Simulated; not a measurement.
# Zn (P6_3/mmc, 2 atoms in the cell): phonons and vibrational spectra, part 2 of 2

Wanted: phonon frequencies of Zn (P6_3/mmc, 2 atoms in the cell) and what follows from them.

DFT PBEsol, scalar-relativistic, plane waves, PAW; PAW set soft_1.

So far. Step 3 (Relaxing to small forces for the phonons): The forces vanish by symmetry and the pressure is 0.000 GPa, within the tolerances set. The cell now holds 14.24 Å³/atom. The relaxed cell has a = 2.596, c = 4.880 Å (conventional setting).

The database entry behind the starting cell differs from later determinations by our own check (about 0.3 % long), so it need not match the best structure at ambient conditions.

## 4. Modes at Γ

The zone centre comes first: it holds the modes that light can see, as far as symmetry allows. No field response is asked, since the mesh shows no gap.

Input file input.yaml:

```yaml
crystal:
  lattice:
    - [2.5958668056, 0.0, 0.0]
    - [-1.2979334028, 2.2480865985, 0.0]
    - [0.0, 0.0, 4.8795811176]
  atoms:
    - { symbol: Zn, position: [0.3333333333, 0.6666666667, 0.25] }
    - { symbol: Zn, position: [0.6666666667, 0.3333333333, 0.75] }
kpoints:
  mp_grid: { grid: [24, 24, 10] }
hamiltonian:
  xc: pbesol
  pseudopotentials: { kind: paw, paw: { folder: soft_1 }, xc_functional: pbe }
scf:
  occupations: { method: methfessel_paxton, width: 0.2 }
output:
  eigenvalues: true
phonons:
  method: dfpt
```

Run with:

```sh
$ dft run input.yaml --threads 8 --pin off --max-ram 15360MiB --backend cpu --events-out ev --progress --plain --runs-dir out
```

Numbers of over 12 decimals in the logs are rounded to 6 here.

What it wrote:

```text
zone centre: on kpoints.mp_grid the ground state, and the responses unless they are solved on pairs of k-points, stand on 942 of the mesh's 5760 k-points, reduced under 4 symmetry operations, with k and −k counted as one. Each operation leaves every solved displacement unchanged or reverses it
[...]
Crystal: 2 atoms, lattice volume = 28.476 Å³
Basis set: ecut = 420 eV, 563 PW (Γ), exchange–correlation on 36×36×72 points (8 copies of the dense FFT grid, shifted against one another)
Bands: 16, of which v1, the nominal top of the filled ones, is band 12 counted from 1 (11 counted from 0)
Symmetry: 24 space group operations
k-points: 942 of 5760 (irreducible under 4 space group operations, time reversal used)
[...]
SCF iter   1: F=—  HF=-6562.122879 eV  |F-HF|=—  |Δ(HF+E_count)|=         —  Δρ=6.93e-2  dr2=1.02e0  ethr=3.10e-3  ⟨swp⟩=5.7  Hψ=89053  notcnv=0
[...]
SCF iter   8: F=-6561.815518 eV  HF=-6561.815518 eV  |F-HF|=0.00e0  |Δ(HF+E_count)|=  6.09e-11  S|Δr|=    0.00e0  Δρ=1.36e-7  dr2=1.77e-12  ethr=1.00e-12  ⟨swp⟩=5.5  Hψ=90826  notcnv=0
SCF 1 converged in 8 iterations: F = -6561.815518 eV  dr2 = 1.77e-12
[...]
DFPT response loops at Γ: preconditioner auto → Kerker (q_TF=auto, 2.652 Å⁻¹) (partly filled bands, converged f_vac=0.000); β = 1.00, the filter's whole step (`scf.mixing.beta` (0.50) is not read by the response loops under this deck's `scf.mixing.preconditioner`; to damp them name `kerker` or `kerker_dos`, under which they read `scf.mixing.beta`, and type it under 1.00, their step now; both keys bind the ground state too); Broyden in place of MSR1
SCF converged after 8 iterations
[...]
Free energy (F): -6561.815518 eV
[...]
Internal energy: -6561.816060 eV  (E = F + TS)
E sigma→0 (E₀):  -6561.815654 eV
Entropy (-TS):   0.000543 eV (0.271 meV/atom)
Fermi energy:    11.764631 eV
[...]
--- Band table (eV; the first three rows and the last of 942) ---
  k-point 0: bands = [... 8 lower, 4.4659, 4.6889, 4.6889, 7.7785, 8.7167, 25.5003, 29.2303, 30.2897]
  k-point 1: bands = [... 8 lower, 4.4734, 4.6850, 4.6850, 6.9259, 9.7079, 24.3708, 30.3530, 30.3530]
  k-point 2: bands = [... 8 lower, 4.4943, 4.6733, 4.6733, 5.8821, 11.1751, 22.3900, 30.5402, 30.5402]
  k-point 941: bands = [... 8 lower, 4.7445, 4.7445, 9.0160, 9.0160, 16.6609, 16.6609, 16.9036, 16.9036]
--- Phonons (Γ-DFPT): 2 representative perturbations + reference, on 942 of 5760 k-points (Σ response iterations 7) ---
  k mesh reduced under 4 symmetry operations, with k and −k counted as one. Each operation leaves every solved displacement unchanged or reverses it
  ASR residual: 1.618e-5 → 0.000e0 eV/Å²; symmetrization residual: 2.631e-13 eV/Å²
  ASR residual per site (eV/Å²): 1.62e-5 1.62e-5
  Γ frequencies (cm⁻¹): 0.00 0.00 0.00 74.03 74.03 147.39
  non-analytic LO–TO correction: not included (Born effective charges unavailable; polar crystals: no LO–TO splitting at Γ)
```

Wall time 31 s (8 threads of Intel Xeon at 2.70GHz, shared host); peak memory 1.8 GiB; 2.6 min of CPU time.

Reading the cycles: dr2 is the Hartree energy of the density residual (eV), the measure of convergence; HF is the Harris–Foulkes estimate of the energy, which meets the free energy F at convergence.

Numbers from this step:

| Property | Result |
| --- | --- |
| sum-rule residual before enforcement | 1.62e-5 eV/Å² |
| point group | 6/mmm |
| highest optical mode at the zone centre (no LO-TO term) | 147.4 cm⁻¹ |
| lowest optical zone-centre mode | 74.03 cm⁻¹ |

Patterns of degenerate modes are one choice out of their space. Modes at Γ:

```
mode  frequency (cm⁻¹)  symmetry
   1               0.0  acoustic
   2               0.0  acoustic
   3               0.0  acoustic
   4              74.0       E2g
   5              74.0       E2g
   6             147.4       B1g
```

Displacements in mode 5 (74.0 cm⁻¹), the largest set to 1:
```
Zn1  1.00  0.00  0.00
Zn2 -1.00  0.00  0.00
```

Displacements in mode 6 (147.4 cm⁻¹), the largest set to 1:
```
Zn1  0.00  0.00 -1.00
Zn2  0.00  0.00  1.00
```

Before it was imposed, the acoustic sum rule was missed by 1.6e-5 eV/Å². Small misses are needed for a sound result but don't prove that mesh and cutoff are converged. The lowest optical mode is real, 74.0 cm⁻¹.

## 5. The dispersion

Stability and thermal properties need the whole zone. Linear response on a 6×6×2 q mesh gives force constants as far as a supercell of that size would.

Edit input.yaml of step 4 so:

```diff
@@ -19 +19,9 @@
   method: dfpt
+  qmesh: [6, 6, 2]
+  temperatures: { t_max: 1000, t_step: 50 }
+  qpath:
+    path:
+      - [[0.0, 0.0, 0.0], [0.5, 0.0, 0.0], [0.33333333, 0.33333333, 0.0], [0.0, 0.0, 0.0], [0.0, 0.0, 0.5], [0.5, 0.0, 0.5], [0.33333333, 0.33333333, 0.5], [0.0, 0.0, 0.5]]
+      - [[0.5, 0.0, 0.5], [0.5, 0.0, 0.0]]
+      - [[0.33333333, 0.33333333, 0.5], [0.33333333, 0.33333333, 0.0]]
+    npoints: 10
```

What it wrote:

```text
[...]
Crystal: 2 atoms, lattice volume = 28.476 Å³
Basis set: ecut = 420 eV, 563 PW (Γ), exchange–correlation on 36×36×72 points (8 copies of the dense FFT grid, shifted against one another)
Bands: 16, of which v1, the nominal top of the filled ones, is band 12 counted from 1 (11 counted from 0)
Symmetry: 24 space group operations
k-points: 366 of 5760
[...]
SCF iter   1: F=—  HF=-6562.122886 eV  |F-HF|=—  |Δ(HF+E_count)|=         —  Δρ=6.93e-2  dr2=1.02e0  ethr=3.10e-3  ⟨swp⟩=5.7  Hψ=34493  notcnv=0
[...]
SCF iter   8: F=-6561.815518 eV  HF=-6561.815518 eV  |F-HF|=0.00e0  |Δ(HF+E_count)|=  6.73e-11  S|Δr|=    0.00e0  Δρ=1.34e-7  dr2=1.78e-12  ethr=1.00e-12  ⟨swp⟩=5.5  Hψ=35400  notcnv=0
SCF 1 converged in 8 iterations: F = -6561.815518 eV  dr2 = 1.78e-12
[...]
NSCF: frozen V_eff on 366 k-points
[...]
DFPT response loops at q = (0, 0, 0) (fractional): preconditioner auto → Kerker (q_TF=auto, 2.652 Å⁻¹) (partly filled bands, converged f_vac=0.000); β = 1.00, the filter's whole step (`scf.mixing.beta` (0.50) is not read by the response loops under this deck's `scf.mixing.preconditioner`; to damp them name `kerker` or `kerker_dos`, under which they read `scf.mixing.beta`, and type it under 1.00, their step now; both keys bind the ground state too); Broyden in place of MSR1
[...]
SCF converged after 8 iterations
[...]
Free energy (F): -6561.815518 eV
[...]
Internal energy: -6561.816060 eV  (E = F + TS)
E sigma→0 (E₀):  -6561.815654 eV
Entropy (-TS):   0.000543 eV (0.271 meV/atom)
Fermi energy:    11.764631 eV
[...]
--- Band table (eV; the first three rows and the last of 366) ---
  k-point 0: bands = [... 8 lower, 4.4659, 4.6889, 4.6889, 7.7785, 8.7167, 25.5003, 29.2303, 30.2897]
  k-point 1: bands = [... 8 lower, 4.4734, 4.6850, 4.6850, 6.9259, 9.7079, 24.3708, 30.3530, 30.3530]
  k-point 2: bands = [... 8 lower, 4.4943, 4.6733, 4.6733, 5.8821, 11.1751, 22.3900, 30.5402, 30.5402]
  k-point 365: bands = [... 8 lower, 4.6728, 4.6728, 12.8180, 12.8180, 13.6969, 13.6969, 14.3145, 14.3145]
--- Phonons (Γ-DFPT): 2 representative perturbations + reference (Σ response iterations 7) ---
  ASR residual: 2.248e-5 → 0.000e0 eV/Å²; symmetrization residual: 5.487e-13 eV/Å²
  ASR residual per site (eV/Å²): 2.25e-5 2.25e-5
  Γ frequencies (cm⁻¹): 0.00 0.00 0.00 74.03 74.03 147.39
--- Phonons (arbitrary-q DFPT): 14 irreducible q on the 6×6×2 mesh ---
  q = [0.0000, 0.0000, 0.0000] (star 1, of the zone-centre solve; hermiticity 1.29e-14, symmetrization 2.10e-13): -0.00 0.00 0.00 74.03 74.03 147.39
  q = [0.0000, 0.0000, -0.5000] (star 1, 2 solved perturbations in 1308 linear systems a pass and spin channel, the states on 942 of 5760 k-point pairs; hermiticity 5.75e-12, symmetrization 2.87e-12): 58.83 58.83 58.83 58.83 98.08 98.08
  q = [0.0000, 0.1667, 0.0000] (star 6, 3 solved perturbations on 1800 of 5760 k-point pairs; hermiticity 1.53e-6, symmetrization 3.86e-13): 37.40 67.88 88.68 114.17 125.65 133.27
[...]
sum rule: each row above includes the acoustic sum rule's correction from the zone centre's row sums; it moved no ω² by more than (0.31 cm⁻¹)²
  mesh force constants: q→R imaginary residual 1.18e-16; ASR residual 2.248e-5 → 0.000e0 eV/Å²; symmetrization residual 6.217e-15 eV/Å²
  interpolated dispersion: 93 rows × 6 modes
  density of states and harmonic sums: on the 30×30×14 q-mesh, interpolated from the force constants of a 6×6×2 supercell (no non-analytic term)
  largest difference from the sums on the solved wave vectors: F 1.15e-2 eV, S 1.50e-5 and C_V 3.57e-6 eV/K
  zero-point energy: 0.046792 eV/cell   skipped modes (ω ≤ 0): 3   left out of the sums: 3.97e-5 of the cell's modes: C_V's classical limit lies that fraction below 3 k_B per atom; for a crystal, a wire or a layer, F and S can be off by more, and a phonons.interpolated_qmesh denser along its periods is the remedy for the sampling
```

Elapsed: 9.7 min, on 8 threads; peak memory 4.9 GiB; 62 min of CPU time.

This step gave:

| Item | Value |
| --- | --- |
| sum-rule residual before enforcement | 2.25e-5 eV/Å² |
| lowest frequency on the path | 0 cm⁻¹ |
| highest frequency on the path or at a solved wavevector | 228.4 cm⁻¹ |
| mean frequency | 125.8 cm⁻¹ |
| Debye temperature (second moment) | 255 K |
| logarithmic mean frequency | 113 cm⁻¹ |
| lowest mode on the q mesh (acoustic modes at Γ apart) | 37.4 cm⁻¹ |
| zero-point energy per atom | 23.4 meV |
| heat capacity at 300 K | 24.07 J/(mol atoms K) |
| vibrational entropy at 300 K | 40.66 J/(mol atoms K) |

Frequencies (cm⁻¹) solved at each irreducible wavevector; negative means imaginary. Frequencies by wavevector, by row:

| q in reciprocal lattice units | star | mode 1 | mode 2 | mode 3 | mode 4 | mode 5 | mode 6 |
| --- | --- | --- | --- | --- | --- | --- | --- |
| 0 0 0 | 1 | 0 | 0 | 0 | 74 | 74 | 147.4 |
| 0 0 -0.5 | 1 | 58.8 | 58.8 | 58.8 | 58.8 | 98.1 | 98.1 |
| 0 0.1667 0 | 6 | 37.4 | 67.9 | 88.7 | 114.2 | 125.7 | 133.3 |
| 0 0.1667 -0.5 | 6 | 74.9 | 74.9 | 75.1 | 75.1 | 133.7 | 133.7 |
| 0 0.3333 0 | 6 | 50.2 | 99.6 | 110.7 | 117.2 | 191.9 | 200.1 |
| 0 0.3333 -0.5 | 6 | 74.3 | 74.3 | 111.1 | 111.1 | 199.1 | 199.1 |
| 0 -0.5 0 | 3 | 64.5 | 77.7 | 126.4 | 130.3 | 219.2 | 228.3 |
| 0 -0.5 -0.5 | 3 | 67.2 | 67.2 | 126.2 | 126.2 | 225.9 | 225.9 |
| 0.1667 0.1667 0 | 6 | 43.6 | 96.5 | 107.7 | 115 | 176.9 | 179.7 |
| 0.1667 0.1667 -0.5 | 6 | 81.2 | 81.2 | 109.2 | 109.2 | 181.9 | 181.9 |
| 0.1667 0.3333 0 | 12 | 51.4 | 74.9 | 134.8 | 148.7 | 205.8 | 214.6 |
| 0.1667 0.3333 -0.5 | 12 | 72 | 72 | 143.2 | 143.2 | 211.9 | 211.9 |
| 0.3333 0.3333 0 | 2 | 50.4 | 50.4 | 175.7 | 184.7 | 184.7 | 195.2 |
| 0.3333 0.3333 -0.5 | 2 | 68.8 | 68.8 | 186.8 | 186.8 | 188.1 | 188.1 |

Interpolated from a 6×6×2 q mesh. Phonon branches along the path, in cm⁻¹:

```
    point  branch 1  branch 2  branch 3  branch 4  branch 5  branch 6
        Γ         0         0         0        74        74       147
  halfway        44        92       104       117       159       166
        M        64        78       126       130       219       228
  halfway        57        66       141       155       209       218
        K        50        50       176       185       185       195
  halfway        44        96       108       115       177       180
        Γ         0         0         0        74        74       147
  halfway        34        34        51        71        71       134
        A        59        59        59        59        98        98
  halfway        78        78        94        94       169       169
        L        67        67       126       126       226       226
  halfway        69        69       149       149       215       215
        H        69        69       187       187       188       188
  halfway        81        81       109       109       182       182
        A        59        59        59        59        98        98
jump to L        67        67       126       126       226       226
  halfway        64        74       126       129       222       228
        M        64        78       126       130       219       228
jump to H        69        69       187       187       188       188
  halfway        60        60       179       186       186       193
        K        50        50       176       185       185       195
```

The phonon branches as a text plot (rows in cm⁻¹):

```
    224 |       ***                       ***             ***
    214 |      *****                     *   *
    205 |     **   ** ***               *     *  **
    195 |     *     ***  *                     **  *          ***
    186 |    *       *                              *        ****
    176 |    *        *   *                    **              **
    167 |           ***                *      *
    157 |          **  *   *                     *   *
    148 |*             **     **      *      *
    138 | ***     **         *  *           *     *   *
    128 |   *  ****     **  *    *   *    **       *      ***
    119 |  *  **          ***     *      *             *
    109 |    **          **         *   *           *
    100 | ** **           ** *     *                    **
     90 |  **  *         *  *          *             *
     81 |** *   **      *  * **   *   **           ****     *
     71 |**       *    *    * ****  **  ***********   **  ** *
     62 |  *    *****            ****                  ****** **
     52 |    ***   ****      *    *                             *
     43 | * *          *****  *  *
     33 |* *                **  *
     24 |**                   * *
     14 |*                    *
      5 |                      *
         Γ       M   K         Γ   A       L    H       A|L M|H K
```

The phonon density of states has structure finer than the step of the table below, so its rows give means over 10 cm⁻¹, whole bins alone (the curve runs from 1 to 229 cm⁻¹). Peaks (cm⁻¹: height): 69.0: 0.0692, 107.0: 0.0352, 127.0: 0.0501, 207.0: 0.0561.

Tetrahedra on a 30×30×14 mesh, mean over bins of 2 cm-1. Interpolated from a 6×6×2 q mesh. The phonon density of states by wavenumber; means over each step:

```
wavenumber (cm⁻¹)  phonon density of states (1/cm⁻¹/cell)
               10                                  2.1e-4
               20                                 0.00101
               30                                 0.00278
               40                                 0.00860
               50                                  0.0286
               60                                  0.0453
               70                                  0.0597
               80                                  0.0441
               90                                  0.0333
              100                                  0.0287
              110                                  0.0305
              120                                  0.0366
              130                                  0.0421
              140                                  0.0319
              150                                  0.0224
              160                                  0.0190
              170                                  0.0166
              180                                  0.0143
              190                                  0.0173
              200                                  0.0379
              210                                  0.0474
              220                                  0.0278
```

Second derivatives of the energy by pair, one row for each kind of neighbour of each atom listed. Each entry sums the pair over the periodic images of the supercell that the q mesh stands for, and in a polar crystal it holds the long-range dipole part too. Force constants by pair, by row:

| atom | neighbour | distance (Å) | third of the trace (eV/Å²) | along the pair's line (eV/Å²) |
| --- | --- | --- | --- | --- |
| Zn1 | itself | 0 | 4.54 | – |
| Zn1 | Zn | 2.596 | -0.5274 | -1.94 |
| Zn1 | Zn | 2.863 | -0.13 | -0.6184 |
| Zn1 | Zn | 3.865 | -0.051 | -0.1944 |
| Zn1 | Zn | 4.496 | -0.0321 | -0.1012 |
| Zn1 | Zn | 4.656 | -0.0114 | -0.0231 |
| Zn1 | Zn | 4.88 | -0.0405 | -0.1327 |
| Zn1 | Zn | 5.192 | 0.0134 | 0.0623 |
| Zn1 | Zn | 5.527 | 0.0163 | 0.0347 |
| Zn2 | itself | 0 | 4.54 | – |
| Zn2 | Zn | 2.596 | -0.5274 | -1.94 |
| Zn2 | Zn | 2.863 | -0.13 | -0.6184 |
| Zn2 | Zn | 3.865 | -0.051 | -0.1944 |
| Zn2 | Zn | 4.496 | -0.0321 | -0.1012 |
| Zn2 | Zn | 4.656 | -0.0114 | -0.0231 |
| Zn2 | Zn | 4.88 | -0.0405 | -0.1327 |
| Zn2 | Zn | 5.192 | 0.0134 | 0.0623 |
| Zn2 | Zn | 5.527 | 0.0163 | 0.0347 |

Harmonic thermodynamic functions per atom, from the density of states. Interpolated from a 6×6×2 q mesh. Thermodynamic functions, by row:

```
T (K)  F_vib (meV/atom)  S (J/mol-atom/K)  C_V (J/mol-atom/K)
    0              23.4                 0                   0
   50             22.43             5.969               10.74
  100             16.58             16.34               18.79
  200             -8.62             31.08               23.06
  300             -46.1             40.66               24.07
  400            -92.02             47.64               24.45
  500            -144.3             53.12               24.62
  600            -201.8             57.62               24.72
  700            -263.5             61.43               24.78
  800              -329             64.75               24.82
  900            -397.6             67.67               24.84
 1000            -469.1             70.29               24.86
```

Harmonic mean-square displacement, third of the trace. Interpolated from a 6×6×2 q mesh. Mean square displacements, by row:

```csv
T (K),Zn1 U_eq (Å²),Zn2 U_eq (Å²)
0,0.00257,0.00257
100,0.00519,0.00519
300,0.01403,0.01403
600,0.02775,0.02775
```

Symmetry leaves 14 wavevectors to solve. The lowest mode among them, the acoustic zeros apart, lies at q = (0, 0.167, 0) and is real, 37.4 cm⁻¹.

## 6. Results

| Quantity | Value |
| --- | --- |
| space group after relaxation (within 0.01 Å) | P6_3/mmc |
| volume per atom | 14.2 Å³ |
| electronic character | no gap on this mesh |
| highest optical mode at the zone centre (no LO-TO term) | 147 cm⁻¹ |
| lowest optical zone-centre mode | 74.0 cm⁻¹ |
| lowest mode on the q mesh (acoustic modes at Γ apart) | 37.4 cm⁻¹ |
| highest frequency on the path or at a solved wavevector | 228 cm⁻¹ |
| zero-point energy per atom | 23.4 meV |
| heat capacity at 300 K | 24.1 J/(mol atoms K) |
| vibrational entropy at 300 K | 40.7 J/(mol atoms K) |
| Debye temperature (second moment) | 255 K |
| imaginary modes on the 6×6×2 q mesh | none |

In words: The structure is a minimum as far as tested: no mode is imaginary at the 14 irreducible wavevectors of the 6×6×2 mesh, and the softest away from the acoustic zeros lies at 37 cm⁻¹. The optical modes at Γ span 74 to 147 cm⁻¹. With no gap, or one that is small against the smearing, the frequencies hang on the k mesh and the smearing, most of all near Kohn anomalies. The PAW files were made for PBE and serve the other functionals too. These are harmonic frequencies at zero temperature: anharmonic shifts, linewidths and thermal expansion are left out.

[Logs are printed without paths, hosts, clocks, repeated set-up lines and the standing remarks that a program may print on its own settings, such as how far it seeks lower states.]

[Hosts, paths, dates, database ids (printed as entryN), source tags and the programs' standing remarks are cut or masked in the printed files.]
